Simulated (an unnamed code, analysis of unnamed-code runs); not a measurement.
# A hop of Na in CsCaF3 (Pm-3m), charge +1

Wanted: path and barrier of a jump of Na in CsCaF3 (Pm-3m) at charge +1. The case: Na_i hop between interstitial places, in a cell of 40 host atoms with 1 Na put in.

Main program and level: unnamed code; plane-wave PAW DFT, PBEsol; nudged elastic band between two relaxed defect structures at fixed charge in a uniform background.

This is a report of a sequence of runs, with most program output left out.

### Step 1. Starting point

The cell holds 41 atoms: 8 Cs, 8 Ca, 24 F and 1 Na. Cell: a = 8.987 Å, b = 8.987 Å, c = 8.987 Å, α = 90.0°, β = 90.0°, γ = 90.0°. It derives from CsCaF3 (space group Pm-3m). Nearest the centre at fractional (1.000, 0.125, 0.125): Cs1 at 1.59 Å, F3 at 1.59 Å, Na41 at 1.59 Å, Ca2 at 2.75 Å, F5 at 2.75 Å, F4 at 2.75 Å, Ca22 at 2.75 Å, F25 at 2.75 Å. The cell carries charge +1.

The cell's shortest repeat is 9.0 Å.

### Step 2. Relaxation of the start point, charge +1

A barrier is counted from a minimum, so both ends are relaxed first. Small random displacements break the symmetry of the ideal sites, so that the defect can distort if it gains by it. The charge of +1 is set by the electron count, and a uniform background keeps the cell neutral.

Input file qp1.start/input.yaml:

```yaml
crystal:
  lattice:
    - [8.98746522, 0.0, 0.0]
    - [0.0, 8.98746522, 0.0]
    - [0.0, 0.0, 8.98746522]
  atoms:
    - { symbol: Cs, position: [0.0, 0.0, 0.0] }
    - { symbol: Ca, position: [0.25, 0.25, 0.25] }
    - { symbol: F, position: [0.0, 0.25, 0.25] }
    - { symbol: F, position: [0.25, 0.0, 0.25] }
    - { symbol: F, position: [0.25, 0.25, 0.0] }
    - { symbol: Cs, position: [0.0, 0.0, 0.5] }
    - { symbol: Ca, position: [0.25, 0.25, 0.75] }
    - { symbol: F, position: [0.0, 0.25, 0.75] }
[... 29 atom lines left out ...]
    - { symbol: F, position: [0.5, 0.75, 0.75] }
    - { symbol: F, position: [0.75, 0.5, 0.75] }
    - { symbol: F, position: [0.75, 0.75, 0.5] }
    - { symbol: Na, position: [0.0, 0.0, 0.25] }
total_charge: 1
basis:
  ecutwfc: 420
  xc_grid: 2
hamiltonian:
  xc: pbesol
kpoints:
  mp_grid: { grid: [1, 1, 1] }
scf:
  occupations: { method: fixed }
  max_iter: 80
output:
  forces: true
relax:
  f_tol: 0.02
  max_steps: 70
  random_displacement: { amplitude: 0.03, seed: 7482 }
```

Run with:

```sh
$ dft run input.yaml --threads 4 --pin off --max-ram 7536MiB --backend cpu --events-out ev --progress --plain --runs-dir out
```

It took 19 s on 4 threads of Arm Neoverse V1, shared host; peak memory 0.78 GiB.

The steps of the relaxation:

| step | energy less that of the first step (eV) | largest force component (eV/Å) |
| --- | --- | --- |
| 1 | 0.0000 | 6.2370 |
| 2 | -1.9589 | 2.8760 |
| 3 | -2.7589 | 0.7984 |
| 4 | -2.8694 | 0.1535 |
| 5 | -2.8799 | 0.0237 |
| 6 | -2.8803 | 0.0013 |

The atoms that moved most (Å, from the sites as typed, ahead of the random displacement, the mean shift of all atoms taken out):

| atom | dx | dy | dz | length |
| --- | --- | --- | --- | --- |
| Cs6 | 0.000 | 0.001 | 0.480 | 0.480 |
| Cs1 | 0.000 | 0.001 | -0.479 | 0.479 |
| F3 | 0.000 | -0.104 | 0.000 | 0.104 |
| F24 | 0.103 | -0.001 | -0.001 | 0.103 |
| F4 | -0.102 | -0.001 | 0.001 | 0.102 |
| F13 | 0.000 | 0.101 | -0.001 | 0.101 |
| Ca27 | -0.037 | 0.037 | 0.000 | 0.053 |
| Ca7 | 0.037 | 0.037 | 0.000 | 0.052 |

Neighbours of Na41 at the end:

| atom | distance (Å) |
| --- | --- |
| F13 | 2.144 |
| F4 | 2.144 |
| F24 | 2.144 |
| F3 | 2.145 |
| Cs6 | 2.726 |
| Cs1 | 2.726 |
| Ca12 | 3.223 |
| Ca32 | 3.224 |
| Ca2 | 3.225 |
| Ca22 | 3.226 |

Numbers from this step:

```
free energy                                                                                       : -79801.2223 eV
largest move from the ideal geometry of this structure, a common shift of the far atoms taken out : 0.4796 Å
```

The relaxation gained 2.880 eV and ended with a largest force component of 0.0013 eV/Å.

### Step 3. Relaxation of the end point, charge +1

The end point is relaxed in the same cell and settings, so that the two energies compare.

Input file qp1.end/input.yaml:

```yaml
crystal:
  lattice:
    - [8.98746522, 0.0, 0.0]
    - [0.0, 8.98746522, 0.0]
    - [0.0, 0.0, 8.98746522]
  atoms:
    - { symbol: Cs, position: [0.0, 0.0, 0.0] }
    - { symbol: Ca, position: [0.25, 0.25, 0.25] }
    - { symbol: F, position: [0.0, 0.25, 0.25] }
    - { symbol: F, position: [0.25, 0.0, 0.25] }
    - { symbol: F, position: [0.25, 0.25, 0.0] }
    - { symbol: Cs, position: [0.0, 0.0, 0.5] }
[... 1 atom line left out ...]
    - { symbol: F, position: [0.0, 0.25, 0.75] }
[... 2 atom lines left out ...]
    - { symbol: Cs, position: [0.0, 0.5, 0.0] }
[... 10 atom lines left out ...]
    - { symbol: Ca, position: [0.75, 0.25, 0.25] }
[... 1 atom line left out ...]
    - { symbol: F, position: [0.75, 0.0, 0.25] }
    - { symbol: F, position: [0.75, 0.25, 0.0] }
[... 15 atom lines left out ...]
    - { symbol: Na, position: [0.0, 0.25, 0.0] }
total_charge: 1
basis:
  ecutwfc: 420
  xc_grid: 2
hamiltonian:
  xc: pbesol
kpoints:
  mp_grid: { grid: [1, 1, 1] }
scf:
  occupations: { method: fixed }
  max_iter: 80
output:
  forces: true
relax:
  f_tol: 0.02
  max_steps: 70
  random_displacement: { amplitude: 0.03, seed: 7482 }
```

Run time: 18 s. Hardware: 4 threads; peak memory 0.77 GiB; 65 s of CPU time.

Relaxation path:

| step | energy less that of the first step (eV) | largest force component (eV/Å) |
| --- | --- | --- |
| 1 | 0.0000 | 5.8751 |
| 2 | -1.8863 | 2.5542 |
| 3 | -2.5899 | 0.5506 |
| 4 | -2.6611 | 0.1165 |
| 5 | -2.6700 | 0.0124 |
| 6 | -2.6700 | 0.0126 |

The atoms that moved most (Å, from the sites as typed, ahead of the random displacement, the mean shift of all atoms taken out):

| atom | dx | dy | dz | length |
| --- | --- | --- | --- | --- |
| Cs1 | 0.003 | -0.483 | 0.004 | 0.483 |
| Cs11 | 0.003 | 0.474 | 0.002 | 0.474 |
| F3 | -0.001 | 0.005 | -0.106 | 0.106 |
| F5 | -0.105 | 0.001 | -0.001 | 0.105 |
| F25 | 0.097 | 0.006 | -0.001 | 0.098 |
| F8 | -0.001 | 0.003 | 0.096 | 0.096 |
| F24 | 0.039 | 0.000 | -0.038 | 0.054 |
| F29 | 0.037 | 0.001 | 0.040 | 0.054 |

Neighbours of Na41 at the end:

| atom | distance (Å) |
| --- | --- |
| F8 | 2.145 |
| F25 | 2.145 |
| F3 | 2.146 |
| F5 | 2.146 |
| Cs11 | 2.724 |
| Cs1 | 2.727 |
| Ca27 | 3.220 |
| Ca7 | 3.224 |
| Ca22 | 3.225 |
| Ca2 | 3.230 |

This step gave:

```yaml
free_energy: -79801.2221 eV
largest_move_from_the_ideal_geometry_of_this_structure_a_common_shift_of_the_far_atoms_taken_out: 0.4847 Å
```

The relaxation gained 2.670 eV and ended with a largest force component of 0.013 eV/Å. The end lies within 1 meV of the start.

### Step 4. Nudged elastic band, charge +1

5 movable images are laid between the ends on a pair-potential path, which keeps atoms from colliding in the first guess. Each image feels the true force across the path and a spring force along it. The highest image is set to climb to the top of the path.

This step: plane-wave PAW DFT, PBEsol; nudged elastic band between two relaxed defect structures at fixed charge in a uniform background.

Input file qp1.neb/input.yaml:

```yaml
crystal:
  lattice:
    - [8.98746522, 0.0, 0.0]
    - [0.0, 8.98746522, 0.0]
    - [0.0, 0.0, 8.98746522]
  atoms:
    - { symbol: Cs, position: [-0.00024951, -0.00022972, -0.05332359] }
    - { symbol: Ca, position: [0.25349121, 0.25326993, 0.24997043] }
    - { symbol: F, position: [-0.00018613, 0.23805047, 0.24993788] }
    - { symbol: F, position: [0.23844789, -0.00042373, 0.25006484] }
    - { symbol: F, position: [0.24592859, 0.24576024, -6.23e-06] }
    - { symbol: Cs, position: [-0.000244, -0.00023202, 0.55331443] }
    - { symbol: Ca, position: [0.2538797, 0.25377814, 0.74997499] }
    - { symbol: F, position: [-0.00022612, 0.25245609, 0.74997774] }
    - { symbol: F, position: [0.25249022, -0.00031103, 0.74995573] }
    - { symbol: F, position: [0.24592274, 0.24587757, 0.49995356] }
    - { symbol: Cs, position: [-0.00019394, 0.4996778, -0.00084527] }
    - { symbol: Ca, position: [0.25352892, 0.74589151, 0.24996198] }
    - { symbol: F, position: [-0.00016808, 0.7608716, 0.24980619] }
    - { symbol: F, position: [0.24683389, 0.4995818, 0.24992806] }
    - { symbol: F, position: [0.24606238, 0.75352936, -8.88e-06] }
    - { symbol: Cs, position: [-0.00020192, 0.49967515, 0.50077364] }
    - { symbol: Ca, position: [0.25387803, 0.74559227, 0.74996465] }
    - { symbol: F, position: [-0.00020697, 0.74700012, 0.75001921] }
    - { symbol: F, position: [0.25257592, 0.4996827, 0.75003744] }
    - { symbol: F, position: [0.24586716, 0.75342483, 0.49993474] }
    - { symbol: Cs, position: [0.49978426, -0.00036848, -0.00084653] }
    - { symbol: Ca, position: [0.74613671, 0.25326027, 0.2499547] }
    - { symbol: F, position: [0.49981162, 0.24645151, 0.24996583] }
    - { symbol: F, position: [0.76129285, -0.00042098, 0.24990444] }
    - { symbol: F, position: [0.75358696, 0.24587521, -2.831e-05] }
    - { symbol: Cs, position: [0.49978368, -0.00037328, 0.50077152] }
    - { symbol: Ca, position: [0.74566931, 0.25379221, 0.7499558] }
    - { symbol: F, position: [0.49977424, 0.25246446, 0.74993673] }
    - { symbol: F, position: [0.74705356, -0.00030319, 0.7499964] }
    - { symbol: F, position: [0.75362728, 0.24578971, 0.49993884] }
    - { symbol: Cs, position: [0.4998147, 0.49964213, -0.00105219] }
    - { symbol: Ca, position: [0.74612823, 0.74590263, 0.24994757] }
    - { symbol: F, position: [0.49982924, 0.7526736, 0.25002789] }
    - { symbol: F, position: [0.75284248, 0.49958393, 0.24999045] }
    - { symbol: F, position: [0.75354672, 0.75344363, -2.97e-05] }
    - { symbol: Cs, position: [0.49979455, 0.4996322, 0.50096505] }
    - { symbol: Ca, position: [0.7457052, 0.74559537, 0.74994726] }
    - { symbol: F, position: [0.49979396, 0.74693439, 0.7498296] }
    - { symbol: F, position: [0.74702196, 0.49969173, 0.74991304] }
    - { symbol: F, position: [0.75376549, 0.75353895, 0.49991972] }
    - { symbol: Na, position: [-0.00011978, -0.00056735, 0.25000055] }
total_charge: 1
basis:
  ecutwfc: 420
  xc_grid: 2
hamiltonian:
  xc: pbesol
kpoints:
  mp_grid: { grid: [1, 1, 1] }
scf:
  occupations: { method: fixed }
  max_iter: 80
output:
  forces: true
neb:
  images: 5
  f_tol: 0.05
  climbing: true
  initial_path: idpp
  max_iterations: 45
  order_check: false
  final_atoms:
    - { symbol: Cs, position: [6.498e-05, -0.05432484, 0.00052986] }
    - { symbol: Ca, position: [0.25328786, 0.24946248, 0.25364562] }
    - { symbol: F, position: [-0.00038261, 0.24999697, 0.23827285] }
    - { symbol: F, position: [0.24558031, -0.00058747, 0.24634605] }
    - { symbol: F, position: [0.23808334, 0.24958761, -4.88e-05] }
[... 2 atom lines left out ...]
    - { symbol: F, position: [-0.00037437, 0.24974417, 0.76082645] }
[... 2 atom lines left out ...]
    - { symbol: Cs, position: [3.628e-05, 0.55213239, 0.00037144] }
[... 1 atom line left out ...]
    - { symbol: F, position: [-0.00012995, 0.74898197, 0.25262193] }
[... 8 atom lines left out ...]
    - { symbol: Ca, position: [0.74595863, 0.24949326, 0.25368868] }
[... 1 atom line left out ...]
    - { symbol: F, position: [0.75410668, -0.0005188, 0.24589879] }
    - { symbol: F, position: [0.76058791, 0.25008685, -5.675e-05] }
[... 15 atom lines left out ...]
    - { symbol: Na, position: [-0.00072735, 0.24905359, -0.00052521] }
```

Wall time 4 min (4 threads); peak memory 2.4 GiB.

The path, image by image:

| image | path (Å) | energy (eV) | Na41: x, y, z (Å) |
| --- | --- | --- | --- |
| 0 | 0.000 | 0.0000 | -0.001, -0.005, 2.247 |
| 1 | 0.843 | 0.0767 | -0.026, 0.280, 2.045 |
| 2 | 1.686 | 0.3686 | -0.044, 0.725, 1.662 |
| 3 | 2.530 | 0.4808 | -0.018, 1.218, 1.225 |
| 4 | 3.373 | 0.3706 | -0.042, 1.655, 0.734 |
| 5 | 4.215 | 0.0780 | -0.026, 2.038, 0.287 |
| 6 | 5.058 | 0.0002 | -0.007, 2.238, -0.005 |

Numbers from this step:

```
free energy      : -79800.7415 eV
barrier forward  : 0.4808 eV
barrier backward : 0.4806 eV
end less start   : 1.63e-4 eV
hop length       : 3.178 Å
```

Track of the atom that was set to move:

| image | x (Å) | y (Å) | z (Å) | nearest neighbour | distance (Å) |
| --- | --- | --- | --- | --- | --- |
| 0 | -0.001 | -0.005 | 2.247 | F | 2.144 |
| 1 | -0.026 | 0.28 | 2.045 | F | 2.123 |
| 2 | -0.044 | 0.725 | 1.662 | F | 2.056 |
| 3 | -0.018 | 1.218 | 1.225 | F | 2.014 |
| 4 | -0.042 | 1.655 | 0.734 | F | 2.055 |
| 5 | -0.026 | 2.038 | 0.287 | F | 2.123 |
| 6 | -0.007 | 2.238 | -0.005 | F | 2.145 |

The band met its tolerance of 0.05 eV/Å after 9 iterations, with image 3 on top (the start counts as 0). Na41, which moves farthest between the ends, has 4 F at 2.14 Å nearest at the start and 3 F at 2.01 to 2.32 Å at the top.

(Part 1 of 2 ends here.)

[Logs are printed without paths, hosts, clocks, repeated set-up lines and the standing remarks that a program may print on its own settings, such as how far it seeks lower states.]

[Hosts, paths, dates, database ids (printed as entryN), source tags and the programs' standing remarks are cut or masked in the printed files.]
